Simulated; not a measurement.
# GaCuSe2 (I-42d): band gap by G0W0 on HSE06

How far does one-shot GW move the HSE06 gap of GaCuSe2 (I-42d)?

Program: an electronic-structure code. Level of theory: HSE06, then G0W0 on it, plane waves, PAW. Results are calculated unless marked as measured.

**What was measured.**

- Gap 1.7 eV: thermal gap from Hall coefficient in intrinsic region, perpendicular to c; temperature-dependent Hall effect; bulk crystal (n-type Bridgman-grown single crystal) (“Growth and anisotropy of transport properties of CuGaSe2 single crystals”, 2018, pmc:6251020).

- Gap 1.72 eV: thermal gap from intrinsic conductivity perpendicular to c, 380-530 K; temperature-dependent electrical conductivity; bulk crystal (n-type Bridgman-grown single crystal) (“Growth and anisotropy of transport properties of CuGaSe2 single crystals”, 2018, pmc:6251020).

This is a report of a sequence of runs, with most program output left out.

In doubt: masses and optical values from hybrid runs of this build are listed as unsure (step 3), which bears on the screening that GW takes from such a start; one-shot GW on d or f shells is unsure (step 3), so the values of those runs are not to be relied on.

## Step 1: The starting structure

It takes space group I-42d (No. 122, tetragonal). Conventional cell: a = 5.619 Å, b = 5.619 Å, c = 11.026 Å, α = 90.00°, β = 90.00°, γ = 90.00°. Nearest to Ga lie 4 Se at 2.42 Å. Nearest to Cu lie 4 Se at 2.42 Å. Se has 2 Ga at 2.42 Å and 2 Cu at 2.42 Å nearest. Farther neighbours and most contacts between anions are not listed.

The cell and positions come from the Crystallography Open Database and are kept as given unless a step says otherwise.

## Step 2: HSE06 levels on the mesh and at the corners of the zone

The screened hybrid is the usual rung above semilocal functionals: a quarter of exact exchange, cut off beyond a few ångström.

This step: DFT, HSE06, plane waves, PAW; PAW set soft_1.

Input file input.yaml:

```yaml
crystal:
  lattice:
    - [-2.80955, 2.80955, 5.513]
    - [2.80955, -2.80955, 5.513]
    - [2.80955, 2.80955, -5.513]
  atoms:
    - { symbol: Ga, position: [0.5, 0.5, 0.0] }
    - { symbol: Ga, position: [0.25, 0.75, 0.5] }
    - { symbol: Cu, position: [0.0, 0.0, 0.0] }
    - { symbol: Cu, position: [0.75, 0.25, 0.5] }
    - { symbol: Se, position: [0.375, 0.37562, 0.50062] }
    - { symbol: Se, position: [0.62438, 0.125, 0.99938] }
    - { symbol: Se, position: [0.875, 0.87438, 0.49938] }
    - { symbol: Se, position: [0.12562, 0.625, 0.00062] }
kpoints:
  mp_grid: { grid: [4, 4, 4] }
  band_path:
    path:
      - [0.0, 0.0, 0.0]
      - [0.0, 0.0, 0.5]
      - [0.25, 0.25, 0.25]
      - [0.0, 0.5, 0.0]
      - [0.5, 0.5, -0.5]
      - [0.31492883, 0.68507117, -0.31492883]
      - [-0.31492883, 0.31492883, 0.31492883]
      - [-0.12985765, 0.12985765, 0.5]
    npoints: 1
hamiltonian:
  xc: hse06
  pseudopotentials: { kind: paw, paw: { folder: soft_1 } }
scf:
  occupations: { method: fixed }
  n_extra_bands: 6
output:
  eigenvalues: true
```

On the command line:

```bash
$ dft run input.yaml --threads 3 --pin off --max-ram 92160MiB --backend cuda --events-out ev --progress --plain --runs-dir out --devices 1 --max-vram 13GiB
```

Elapsed: 50 s, on 1 × NVIDIA H100 80GB HBM3 (shared by 6 runs) with 3 threads of AMD EPYC 7R13 (Zen 3), shared host; peak memory 1.8 GiB; 1.8 min of CPU time.

This step gave:

* gap: 1.430 eV
* valence top at: Γ
* conduction bottom at: Γ
* least direct gap: 1.430 eV
* exact-exchange fraction: 0.25

The gap is direct, at Γ.

## Step 3: G0W0 on the 4×4×4 mesh

G0W0 replaces the xc potential by the self-energy, built once from these orbitals. Only a window of levels is corrected, while the sums run over the empty bands that the input names. This step takes PAW set soft_1 files.

This step: G0W0 on HSE06, plane waves, PAW; PAW set soft_1.

input.yaml, the sections that differ from step 2:

```yaml
kpoints:
  mp_grid: { grid: [4, 4, 4] }
scf:
  occupations: { method: fixed }
gw:
  n_empty_bands: 443
  ecut_chi: 108
  qp_bands: [v2, c2]
  qp_kpoints: band_edges
  screening: { model: contour_deformation }
# crystal, hamiltonian: as in step 2
# output: removed
```

Elapsed: 2.8 min, on 1 × NVIDIA H100 80GB HBM3 (shared by 6 runs) with 3 threads; peak memory 2.9 GiB.

Numbers from this step:

| Item | Value |
| --- | --- |
| bands summed | 507 |
| RPA ε∞ on this mesh (eigenvalues) | 6.953, 6.953, 7.112 |
| plane waves in the screening matrix | 445 |
| q-points in the mesh | 64 |
| G0W0 gap on the mesh | 1.434 eV |
| k of the valence top | 0, 0, 0 |
| k of the conduction bottom | 0, 0, 0 |
| starting gap on the mesh | 1.430 eV |
| Z at the valence top | 0.7625 |
| Z at the conduction bottom | 0.8084 |
| least direct G0W0 gap on the computed points | 1.434 eV |

The gap on the mesh goes from 1.43 eV to 1.43 eV, a correction of +0.004 eV. Between the two edge states, bare exchange in place of the xc potential would open the gap by 6.98 eV, and correlation takes back 6.97 eV.

Limits: finite bands, cutoff and mesh; d shell near the gap, gap tends to lie low; no spin-orbit coupling. v1 is the top filled band, c1 the lowest empty one. Levels before and after the correction, in eV, zero at the valence-band top of each column:

```csv
,conduction bottom,valence top
HSE06,1.43,0.00
G0W0,1.43,0.00
```

```csv
,level,occupation,energy (eV)
HSE06,Γ v2,2,-0.119
HSE06,Γ v1,2,0.000
HSE06,Γ c1,0,1.430
HSE06,Γ c2,0,2.874
G0W0,Γ v2,2,-0.134
G0W0,Γ v1,2,0.000
G0W0,Γ c1,0,1.434
G0W0,Γ c2,0,2.709
```

Mean over the mesh in bins of 0.25 1/Å. Static inverse dielectric function, diagonal against length of q+G:

```csv
length of q+G (Å⁻¹),"static inverse dielectric function, diagonal"
0.31,0.188
0.50,0.234
0.74,0.300
1.00,0.376
1.25,0.448
1.49,0.516
1.75,0.584
2.01,0.648
2.26,0.702
2.51,0.748
2.76,0.785
3.00,0.817
3.25,0.845
3.50,0.870
3.75,0.893
4.00,0.913
4.25,0.929
4.50,0.943
4.75,0.955
5.00,0.964
5.22,0.971
```

The parts of the quasiparticle energy at the two band edges (eV; QP = start + Σx + Σc − Vxc):

```csv
run,edge,start,Σx,Σc,Vxc,Z,QP
G0W0,valence top,7.76,-28.71,3.47,-25.43,0.76,7.96
G0W0,conduction bottom,9.19,-10.41,-3.50,-14.11,0.81,9.39
```

For a hybrid start, Vxc holds its share of exact exchange.

## Step 4: What came out

```yaml
hse06_gap: 1.43 eV, direct
g0w0_gap_on_the_mesh: 1.43 eV, from k = Γ to k = Γ
gw_settings: 4×4×4 mesh, 443 empty bands, screening to 108 eV, PAW set soft_1 files
known_limits: not at the basis limit; d shell near the gap, gap tends to lie low; no spin-orbit coupling
```

**Reading.** The correction moves the gap on the mesh from 1.43 eV to 1.43 eV (+0.004 eV): the valence edge shifts by +0.19 eV and the conduction edge by +0.20 eV on the run's own scale. Z is 0.76 and 0.81 at the edges, as usual for well-defined quasiparticles. The GW step took 2.8 min, about 3.3 times the 50 s of the HSE06 step. Bands and cutoff are finite, so the gap is not at the basis limit. The miss can reach some tenths of an eV and take either sign; the mesh is an error of its own. Against experiment, by G0W0@HSE06: the gap of 1.43 eV lies −0.27 eV from the measured 1.7 eV (transport, 2018); the gap of 1.43 eV lies −0.29 eV from the measured 1.72 eV (transport, 2018). The calculation has static nuclei and no excitons; a measured gap holds zero-point and thermal motion, which mostly lowers it. A d shell, filled or nearly so, lies near the gap. One-shot GW converges very slowly in bands there, not always from below, and on a semilocal start the gap tends to come out low; starts rich in exact exchange can overshoot instead. The many-body steps are scalar-relativistic: spin-orbit coupling is not in them.

[Paths, hosts, dates, memory and timing lines, banners, echoed tables and standing remarks are left out of the program output.]

[Logs are printed without paths, hosts, clocks, repeated set-up lines and the standing remarks that a program may print on its own settings, such as how far it seeks lower states.]

[Runs of the session that timed out or met a known fault of the program may be left out.]

[Cells called generated may have been cut or substituted from an entry of the Crystallography Open Database or the Materials Project.]

[Hosts, paths, dates, database ids (printed as entryN), source tags and the programs' standing remarks are cut or masked in the printed files.]
